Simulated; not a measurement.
# Mn3Si: which magnetic order is lowest

Does Mn3Si prefer parallel or opposed moments?

Program: an electronic-structure code. Level of theory: PBEsol; plane-wave spin-polarised DFT, collinear, default PAW files, self-consistent single point. Results are calculated unless marked as measured.

### Step 1. The structure

Symmetry: Fm-3m, No. 225, cubic system. Conventional cell: a = 5.722 Å, b = 5.722 Å, c = 5.722 Å, α = 90.00°, β = 90.00°, γ = 90.00°. Nearest to Mn lie 8 Mn at 2.48 Å and 6 Si at 2.86 Å. Mn has 4 Si at 2.48 Å and 4 Mn at 2.48 Å nearest. Nearest to Si lie 14 Mn at 2.48 to 2.86 Å. Farther neighbours are not listed.

### Step 2. Run 1 (ferro +++)

The first start has every moment pointing the same way.

Input file input.yaml:

```yaml
crystal:
  lattice:
    - [0.0, 2.861, 2.861]
    - [2.861, 0.0, 2.861]
    - [2.861, 2.861, 0.0]
  atoms:
    - { symbol: Mn, position: [0.5, 0.5, 0.5], spin: 3.5 }
    - { symbol: Mn, position: [0.25, 0.25, 0.25], spin: 3.5 }
    - { symbol: Mn, position: [0.75, 0.75, 0.75], spin: 3.5 }
    - { symbol: Si, position: [0.0, 0.0, 0.0] }
magnetization:
  spin_polarized: true
kpoints:
  mp_grid: { grid: [10, 10, 10] }
hamiltonian:
  xc: pbesol
scf:
  occupations: { method: fermi_dirac, width: 0.1 }
  lower_state_search: "off"
checkpoint:
  write: ground.run
  compress: false
  write_wavefunctions: false
  write_every: 100000
```

On the command line:

```sh
> dft run input.yaml --threads 4 --pin off --max-ram 8192MiB --backend cpu --events-out ev --progress --plain --runs-dir out
```

Numbers of over 12 decimals in the logs are rounded to 6 here.

Output:

```text
Engine: dft, x86_64-unknown-linux-gnu
Pseudopotentials: kind: paw
Pseudopotential: Mn, paw, valence charge 15, recommended cutoff 420 eV (normal), Mn.paw
Pseudopotential: Si, paw, valence charge 4, recommended cutoff 420 eV (normal), Si.paw
Functional definition: PBEsol
  exchange = pbesol_x
  correlation = pbesol_c
Crystal: 4 atoms, lattice volume = 46.836 Å³
Basis set: ecut = 420 eV, 941 PW (Γ)
Bands: 36, of which v1, the nominal top of the filled ones, is band 25 counted from 1 (24 counted from 0)
Symmetry: 48 space group operations
Space group: Fm-3m (ITA 225), of the structure as read, at distance tolerance 3.6e-5 Å
Magnetic group: BNS 225.116 (UNI 1618), of the structure as read, at distance tolerance 3.6e-5 Å
k-points: 47 of 1000
Non-local potential: Mn, projectors of the file, l = 0: 3, l = 1: 2, l = 2: 3, l = 3: 1
Non-local potential: Si, projectors of the file, l = 0: 2, l = 1: 2, l = 2: 2
PAW form: soft (Blöchl's): semilocal exchange-correlation on the pseudo side does not see the compensation charge
PAW frozen core: Mn, regenerated for the run's functional, and the local potential with it (the file was generated under x = pbe(κ = 0.804, μ = 0.219515), c = pbe(β = 0.066725))
PAW frozen core: Si, regenerated for the run's functional, and the local potential with it (the file was generated under x = pbe(κ = 0.804, μ = 0.219515), c = pbe(β = 0.066725))
PAW one-centre angular grid: Mn, 590 points (default); XC on 64 Gauss nodes
PAW one-centre angular grid: Si, 110 points (default); XC on 64 Gauss nodes
Initial density: superposition of atomic densities (chi_scale 0.1, normalization cell)
Starting moments: Σ|m| = 10.5 μB on 3 of 4 sites
Initial wavefunctions: pseudopotential atomic-orbital guess
Functional: x = pbesol(κ = 0.804, μ = 0.123457), c = pbesol(β = 0.046)
SCF iter   1: F=—  HF=-12227.646476 eV  |F-HF|=—  |Δ(HF+E_count)|=         —  Δρ=8.51e-2 (↑8.51e-2 ↓6.88e-2)  dr2=2.12e0  dr2_m=2.17e0  M=7.384 μB ∫|m|=7.649 μB  β_m=0.30  ethr=3.10e-3  ⟨swp⟩=5.4  Hψ=11890  notcnv=0  defer=1
Mixer restart at iter 1: flushing history
preconditioner: auto → Kerker (q_TF=auto, 2.749 Å⁻¹)  [metal: Δε(μ)=0.018 eV  Ē_g=7.565 eV  σ=0.100 eV  W_gap=0.04  n_scr=14 (ndim 8)  ℏωp=27.1 eV  f_vac=0.000  D(μ)=3.73/eV (n_scr^D=50)]
spin=Collinear: Kerker preconditioning applied to the charge; magnetization (m = ρ↑ − ρ↓) channel mixes plain (no charge-response kernel on spin).
spin-set hold released at iteration 1 (the charge has settled, or the pull on large starting moments outlasts its swing): the magnetisation degrees of freedom join the quasi-Newton model from the next iteration; the mixer history was flushed
SCF iter   2: F=—  HF=-12227.895179 eV  |F-HF|=—  |Δ(HF+E_count)|=   2.49e-1  Δρ=8.31e-2 (↑8.31e-2 ↓6.58e-2)  dr2=2.43e0  dr2_m=1.85e0  M=6.798 μB ∫|m|=7.124 μB  β_m=0.47  ethr=3.10e-3  ⟨swp⟩=2.0  Hψ=4902  notcnv=0  defer=186
SCF iter   3: F=—  HF=-12228.406450 eV  |F-HF|=—  |Δ(HF+E_count)|=   5.11e-1  Δρ=7.22e-2 (↑7.22e-2 ↓6.88e-2)  dr2=6.77e0  dr2_m=7.39e-1  M=6.764 μB ∫|m|=7.007 μB  β_m=0.13  ethr=3.10e-3  ⟨swp⟩=2.8  Hψ=5505  notcnv=0  defer=186
SCF iter   4: F=—  HF=-12228.180211 eV  |F-HF|=—  |Δ(HF+E_count)|=   2.26e-1  Δρ=4.53e-2 (↑4.53e-2 ↓4.10e-2)  dr2=1.14e-1  dr2_m=7.80e-1  M=5.969 μB ∫|m|=6.294 μB  β_m=0.21  ethr=3.10e-3  ⟨swp⟩=2.0  Hψ=4914  notcnv=0  defer=142
SCF iter   5: F=—  HF=-12228.523564 eV  |F-HF|=—  |Δ(HF+E_count)|=   3.43e-1  Δρ=4.19e-2 (↑3.52e-2 ↓4.19e-2)  dr2=1.90e-1  dr2_m=5.89e-1  M=4.404 μB ∫|m|=4.795 μB  β_m=0.39  ethr=2.33e-4  ⟨swp⟩=2.0  Hψ=6420  notcnv=0  defer=140
SCF iter   6: F=—  HF=-12228.596959 eV  |F-HF|=—  |Δ(HF+E_count)|=   7.34e-2  Δρ=4.86e-2 (↑3.94e-2 ↓4.86e-2)  dr2=8.19e-1  dr2_m=6.58e-1  M=4.017 μB ∫|m|=4.446 μB  β_m=0.48  ethr=2.33e-4  ⟨swp⟩=2.1  Hψ=4718  notcnv=0  defer=128
SCF iter   7: F=—  HF=-12228.667078 eV  |F-HF|=—  |Δ(HF+E_count)|=   7.01e-2  Δρ=4.95e-2 (↑4.13e-2 ↓4.95e-2)  dr2=1.01e0  dr2_m=6.75e-1  M=3.746 μB ∫|m|=4.159 μB  β_m=0.18  ethr=2.33e-4  ⟨swp⟩=1.5  Hψ=3717  notcnv=0  defer=128
SCF iter   8: F=—  HF=-12228.754693 eV  |F-HF|=—  |Δ(HF+E_count)|=   8.76e-2  Δρ=4.77e-2 (↑4.32e-2 ↓4.77e-2)  dr2=9.43e-1  dr2_m=6.89e-1  M=3.473 μB ∫|m|=3.849 μB  β_m=0.87  ethr=2.33e-4  ⟨swp⟩=2.1  Hψ=4673  notcnv=0  defer=124
SCF iter   9: F=—  HF=-12228.925493 eV  |F-HF|=—  |Δ(HF+E_count)|=   1.71e-1  Δρ=4.50e-2 (↑3.92e-2 ↓4.50e-2)  dr2=1.57e0  dr2_m=4.48e-1  M=2.924 μB ∫|m|=3.201 μB  β_m=0.81  ethr=2.33e-4  ⟨swp⟩=2.1  Hψ=4986  notcnv=0  defer=124
[...]
SCF iter  12: F=—  HF=-12229.084012 eV  |F-HF|=—  |Δ(HF+E_count)|=   6.39e-2  Δρ=9.99e-3 (↑9.99e-3 ↓5.43e-3)  dr2=2.44e-2  dr2_m=1.92e-2  M=1.214 μB ∫|m|=3.725 μB  β_m=0.19  ethr=3.37e-5  ⟨swp⟩=2.6  Hψ=6537  notcnv=0  defer=121
SCF iter  13: F=—  HF=-12229.102017 eV  |F-HF|=—  |Δ(HF+E_count)|=   1.80e-2  Δρ=8.36e-3 (↑8.36e-3 ↓2.67e-3)  dr2=2.80e-2  dr2_m=5.94e-3  M=1.075 μB ∫|m|=4.209 μB  β_m=0.84  ethr=3.37e-5  ⟨swp⟩=2.4  Hψ=5891  notcnv=0  defer=125
SCF iter  14: F=—  HF=-12229.093979 eV  |F-HF|=—  |Δ(HF+E_count)|=   8.04e-3  Δρ=1.17e-2 (↑6.60e-3 ↓1.17e-2)  dr2=1.33e-2  dr2_m=3.48e-2  M=1.009 μB ∫|m|=4.710 μB  β_m=0.79  ethr=3.37e-5  ⟨swp⟩=2.1  Hψ=6221  notcnv=0  defer=125
SCF iter  15: F=—  HF=-12229.095475 eV  |F-HF|=—  |Δ(HF+E_count)|=   1.50e-3  Δρ=7.69e-3 (↑6.64e-3 ↓7.69e-3)  dr2=5.90e-3  dr2_m=2.07e-2  M=1.161 μB ∫|m|=3.893 μB  β_m=0.89  ethr=2.71e-5  ⟨swp⟩=2.1  Hψ=6094  notcnv=0  defer=123
SCF iter  16: F=—  HF=-12229.106442 eV  |F-HF|=—  |Δ(HF+E_count)|=   1.10e-2  Δρ=2.81e-3 (↑2.81e-3 ↓2.25e-3)  dr2=4.39e-3  dr2_m=1.76e-3  M=1.035 μB ∫|m|=4.397 μB  β_m=0.76  ethr=1.20e-5  ⟨swp⟩=2.1  Hψ=6095  notcnv=0  defer=123
SCF iter  17: F=—  HF=-12229.106623 eV  |F-HF|=—  |Δ(HF+E_count)|=   1.81e-4  Δρ=8.96e-4 (↑8.96e-4 ↓4.92e-4)  dr2=4.89e-4  dr2_m=1.15e-4  M=1.044 μB ∫|m|=4.339 μB  β_m=0.88  ethr=8.96e-6  ⟨swp⟩=1.0  Hψ=3270  notcnv=0  defer=123
SCF iter  18: F=—  HF=-12229.106470 eV  |F-HF|=—  |Δ(HF+E_count)|=   1.53e-4  Δρ=1.24e-3 (↑1.24e-3 ↓9.05e-4)  dr2=2.07e-4  dr2_m=4.43e-4  M=1.039 μB ∫|m|=4.377 μB  β_m=0.84  ethr=9.98e-7  ⟨swp⟩=1.6  Hψ=3513  notcnv=0  defer=123
SCF iter  19: F=—  HF=-12229.106611 eV  |F-HF|=—  |Δ(HF+E_count)|=   1.41e-4  Δρ=1.88e-4 (↑1.88e-4 ↓1.41e-4)  dr2=2.48e-5  dr2_m=6.04e-6  M=1.045 μB ∫|m|=4.337 μB  β_m=0.91  ethr=4.23e-7  ⟨swp⟩=2.1  Hψ=4306  notcnv=0  defer=123
SCF iter  20: F=—  HF=-12229.106616 eV  |F-HF|=—  |Δ(HF+E_count)|=   4.72e-6  Δρ=2.74e-5 (↑1.06e-5 ↓2.74e-5)  dr2=1.46e-7  dr2_m=1.47e-7  M=1.046 μB ∫|m|=4.332 μB  β_m=0.95  ethr=5.05e-8  ⟨swp⟩=1.3  Hψ=3419  notcnv=0  defer=123
SCF iter  21: F=-12229.106616 eV  HF=-12229.106616 eV  |F-HF|=6.43e-9  |Δ(HF+E_count)|=   7.53e-8  Δρ=8.53e-6 (↑8.53e-6 ↓5.43e-6)  dr2=1.15e-8  dr2_m=1.94e-8  M=1.046 μB ∫|m|=4.333 μB  ethr=2.04e-10  ⟨swp⟩=2.8  Hψ=6606  notcnv=0
WARN: the starting moments were not kept: 2 of 3 ended reversed and 1 kept their direction, counting a site from 0.1 of the cell's largest site moment. The largest reversed, site 1 (counted from 0, in the order of the report's site_moments_mub), started with +3.5 μB and closes at -7.7e-1 μB in its sphere. The net magnetisation is 1.0e0 μB in size, at most 0.1 of the 10.5 μB that the starting moments add up to as vect [...]
SCF 1 converged in 21 iterations: F = -12229.106616 eV  dr2 = 1.15e-8
  greatest PAW one-centre occupation: 1.001 electrons in one spin orbital (limit 2), on the Mn atom at site 0 (counted from 0), in its partial waves of l = 1
SCF converged after 21 iterations
Magnetization: 1.0459 μB (25.0229 up, 23.9771 down)
Absolute magnetization: 4.3333 μB (∫|ρ↑−ρ↓|, with the PAW one-centre terms)
Spin contamination: 1.2854 ħ² per cell (⟨S²⟩ above its minimum at these occupations)
Per-site moments (μB) at R_I (Å): [(2.505587, 1.022051), (-0.770848, 1.022051), (-0.770848, 1.022051), (0.036918, 1.022051)]
Free energy (F): -12229.106616 eV
Harris-Foulkes:  -12229.106616 eV  (|F-HF|=6.43e-9)
Internal energy: -12229.003117 eV  (E = F + TS)
E sigma→0 (E₀):  -12229.054866 eV
Entropy (-TS):   -0.103499 eV (-25.875 meV/atom)
Fermi energy:    17.116266 eV
--- Per-component energies (eV) ---
  E_band       = -565.004273
  E_kinetic    = 966.901418
  E_local      = -5740.672296  (includes V_loc(G=0)·N_el)
  E_nonlocal   = 746.784781
  E_hartree    = 2420.919227
  E_xc         = -399.028682
  E_vxc        = -489.768902  (∫ρ·V_xc dr)
  E_paw        = -4306.180622  (= ΣΔE_a)
  E_vpaw       = -890.087005  (= ΣTr[D̂ρ^β])
  E_aug_tail   = -0.000022  (compensation charges beyond the density's cutoff)
  E_ewald      = -5918.267432
  E_core_change = 0.540512  (= ΣΔE_core)
  E_smearing   = -0.103499  (= −TS)
  E_closure    = 0.000000  (closes the sum)
  Σ components = -12229.106616   (vs F -12229.106616, Δ=0.00e0)
```

Wall time 3.1 s (4 threads of AMD EPYC 9R14 (Zen 4), shared host); peak memory 0.47 GiB; 8.7 s of CPU time.

Site moment by atom:

```
atom  site moment (μB)
 Mn1              2.51
 Mn2             -0.77
 Mn3             -0.77
 Si4              0.04
```

The run ends ferrimagnetic, with moments up to 2.51 μB; some typed moments turned over.

### Step 3. Start 2: ferri +−−

Opposed moments come next; the k mesh has the same density, so that energies compare.

input.yaml, the sections that differ from step 2:

```yaml
crystal:
  lattice:
    - [0.0, 2.861, 2.861]
    - [2.861, 0.0, 2.861]
    - [2.861, 2.861, 0.0]
  atoms:
    - { symbol: Mn, position: [0.5, 0.5, 0.5], spin: 3.5 }
    - { symbol: Mn, position: [0.25, 0.25, 0.25], spin: -3.5 }
    - { symbol: Mn, position: [0.75, 0.75, 0.75], spin: -3.5 }
    - { symbol: Si, position: [0.0, 0.0, 0.0] }
# magnetization, kpoints, hamiltonian, scf, checkpoint: as in step 2
```

Output:

```text
[...]
Crystal: 4 atoms, lattice volume = 46.836 Å³
Basis set: ecut = 420 eV, 941 PW (Γ)
Bands: 36, of which v1, the nominal top of the filled ones, is band 25 counted from 1 (24 counted from 0)
Symmetry: 48 space group operations
[...]
k-points: 47 of 1000
[...]
Starting moments: Σ|m| = 10.5 μB on 3 of 4 sites
[...]
iter 1 solved again at ethr=2.47e-3 eV; its pass at ethr=3.10e-3 eV (dr2=1.21e0 eV) is discarded
[...]
SCF iter  15: F=-12229.106616 eV  HF=-12229.106616 eV  |F-HF|=2.76e-9  |Δ(HF+E_count)|=   7.20e-9  Δρ=2.53e-6 (↑2.53e-6 ↓1.18e-6)  dr2=2.71e-9  dr2_m=9.75e-10  M=1.046 μB ∫|m|=4.333 μB  ethr=2.04e-10  ⟨swp⟩=2.4  Hψ=6123  notcnv=0
SCF 1 converged in 15 iterations: F = -12229.106616 eV  dr2 = 2.71e-9
[...]
SCF converged after 15 iterations
Magnetization: 1.0459 μB (25.0230 up, 23.9770 down)
Absolute magnetization: 4.3329 μB (∫|ρ↑−ρ↓|, with the PAW one-centre terms)
[...]
Per-site moments (μB) at R_I (Å): [(2.505466, 1.022051), (-0.770737, 1.022051), (-0.770737, 1.022051), (0.036902, 1.022051)]
Free energy (F): -12229.106616 eV
[...]
Internal energy: -12229.003104 eV  (E = F + TS)
E sigma→0 (E₀):  -12229.054860 eV
Entropy (-TS):   -0.103512 eV (-25.878 meV/atom)
Fermi energy:    17.116212 eV
[...]
```

It took 1.9 s on 4 threads; peak memory 0.49 GiB.

Site moment by atom:

```csv
atom,site moment (μB)
Mn1,2.51
Mn2,-0.77
Mn3,-0.77
Si4,0.04
```

The run ends ferrimagnetic, with moments up to 2.51 μB.

### Step 4. Start 3: antiferro q=(0,1/2,1/2) +−+−−+

Wavevectors q are in fractions of the reciprocal vectors of the first cell as typed.

This order needs a doubled cell of 8 atoms.

input.yaml, the sections that differ from step 3:

```yaml
crystal:
  lattice:
    - [0.0, 2.861, 2.861]
    - [5.722, 0.0, 5.722]
    - [5.722, 2.861, 2.861]
  atoms:
    - { symbol: Mn, position: [0.5, 0.0, 0.5], spin: 3.5 }
    - { symbol: Mn, position: [0.5, 0.5, 0.5], spin: -3.5 }
    - { symbol: Mn, position: [0.25, 0.0, 0.25], spin: 3.5 }
    - { symbol: Mn, position: [0.25, 0.5, 0.25], spin: -3.5 }
    - { symbol: Mn, position: [0.75, 0.0, 0.75], spin: -3.5 }
    - { symbol: Mn, position: [0.75, 0.5, 0.75], spin: 3.5 }
    - { symbol: Si, position: [0.0, 0.0, 0.0] }
    - { symbol: Si, position: [0.0, 0.5, 0.0] }
kpoints:
  mp_grid: { grid: [10, 5, 10] }
# magnetization, hamiltonian, scf, checkpoint: as in step 3
```

Output:

```text
[...]
Per-site moments (μB) at R_I (Å): [(2.151009, 1.022051), (-2.151009, 1.022051), (-5.600847762347857e-7, 1.022051), (5.600847760860116e-7, 1.022051), (5.600847764206231e-7, 1.022051), (-5.600847764744787e-7, 1.022051), (-0.00129739, 1.022051), (0.00129739, 1.022051)]
Free energy (F): -24458.127348 eV
[...]
Internal energy: -24457.845128 eV  (E = F + TS)
E sigma→0 (E₀):  -24457.986238 eV
Entropy (-TS):   -0.282220 eV (-35.277 meV/atom)
Fermi energy:    16.951644 eV
[...]
[key lines of the parts left out:]
SCF converged after 19 iterations
Magnetization: 0.0000 μB (49.0000 up, 49.0000 down)
```

It took 9.8 s on 4 threads; peak memory 0.81 GiB; 38 s of CPU time.

Site moment by atom:

| atom | site moment (μB) |
| --- | --- |
| Mn1 | 2.15 |
| Mn2 | -2.15 |
| Mn3 | 0.00 |
| Mn4 | 0.00 |
| Mn5 | 0.00 |
| Mn6 | 0.00 |
| Si7 | 0.00 |
| Si8 | 0.00 |

The run ends antiferromagnetic, with moments up to 2.15 μB; some typed moments fell under 0.15 μB, 10.7 meV an atom above the first run in free energy.

(Continued in part 2 of 2.)

[Logs and program files are shortened in this print: banners, set-up blocks, solver, clock and traceback lines can be left out without a mark of their own.]

[Logs are printed without paths, hosts, clocks, repeated set-up lines and the standing remarks that a program may print on its own settings, such as how far it seeks lower states.]

[Hosts, paths, dates, database ids (printed as entryN), source tags and the programs' standing remarks are cut or masked in the printed files.]

[Where a cell is said to come from a database of computed structures, the database is the Materials Project.]
